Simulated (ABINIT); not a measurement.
An input for ABINIT 10.8.3 (AlP (F-43m)):

```
acell 3*1.0 Angstrom
rprim 
  -0.000000000000 2.736483713000 2.736483713000
  2.736483713000 -0.000000000000 2.736483713000
  2.736483713000 2.736483713000 -0.000000000000
ntypat 2
znucl 13 15
natom 2
typat 1 2
xred 
  0.000000000000 0.000000000000 0.000000000000
  0.750000000000 0.750000000000 0.750000000000
pp_dirpath "pseudos"
pseudos "Al.upf, P.upf"
ecut 18
ngkpt 6 6 6
nshiftk 1
shiftk 0 0 0
kptopt 1
chksymbreak 0
istwfk *1
occopt 1
irdwfk 1
optdriver 3
nband 228
ecuteps 9
inclvkb 2
awtr 1
symchi 1
indata_prefix "in"
outdata_prefix "out"
tmpdata_prefix "tmp"
```

```sh
OMP_NUM_THREADS=1 mpirun -n 4 abinit run.abi > log
```

Estimate wall time and host memory on 4 MPI ranks of Arm Neoverse V1, shared host.

It took 2.6 min; on shared hardware allow 79 s to 5.2 min. Peak host memory was 1.3 GiB.

[Paths, hosts, dates, memory and timing lines, banners, echoed tables and standing remarks are left out of the program output.]

[Logs are printed without paths, hosts, clocks, repeated set-up lines and the standing remarks that a program may print on its own settings, such as how far it seeks lower states.]

[Runs of the session that timed out or met a known fault of the program may be left out.]

[Hosts, paths, dates, database ids (printed as entryN), source tags and the programs' standing remarks are cut or masked in the printed files.]

[G0W0 gaps are taken among the corrected bands and points alone; a level outside them can change the order at an edge.]

[Where the unnamed code stands beside ABINIT at settings called matched, ABINIT's density can come from a denser mesh and the files from another edition; pairs whose starting gaps differed by over 0.03 eV were left out, so agreement reads better than it is.]
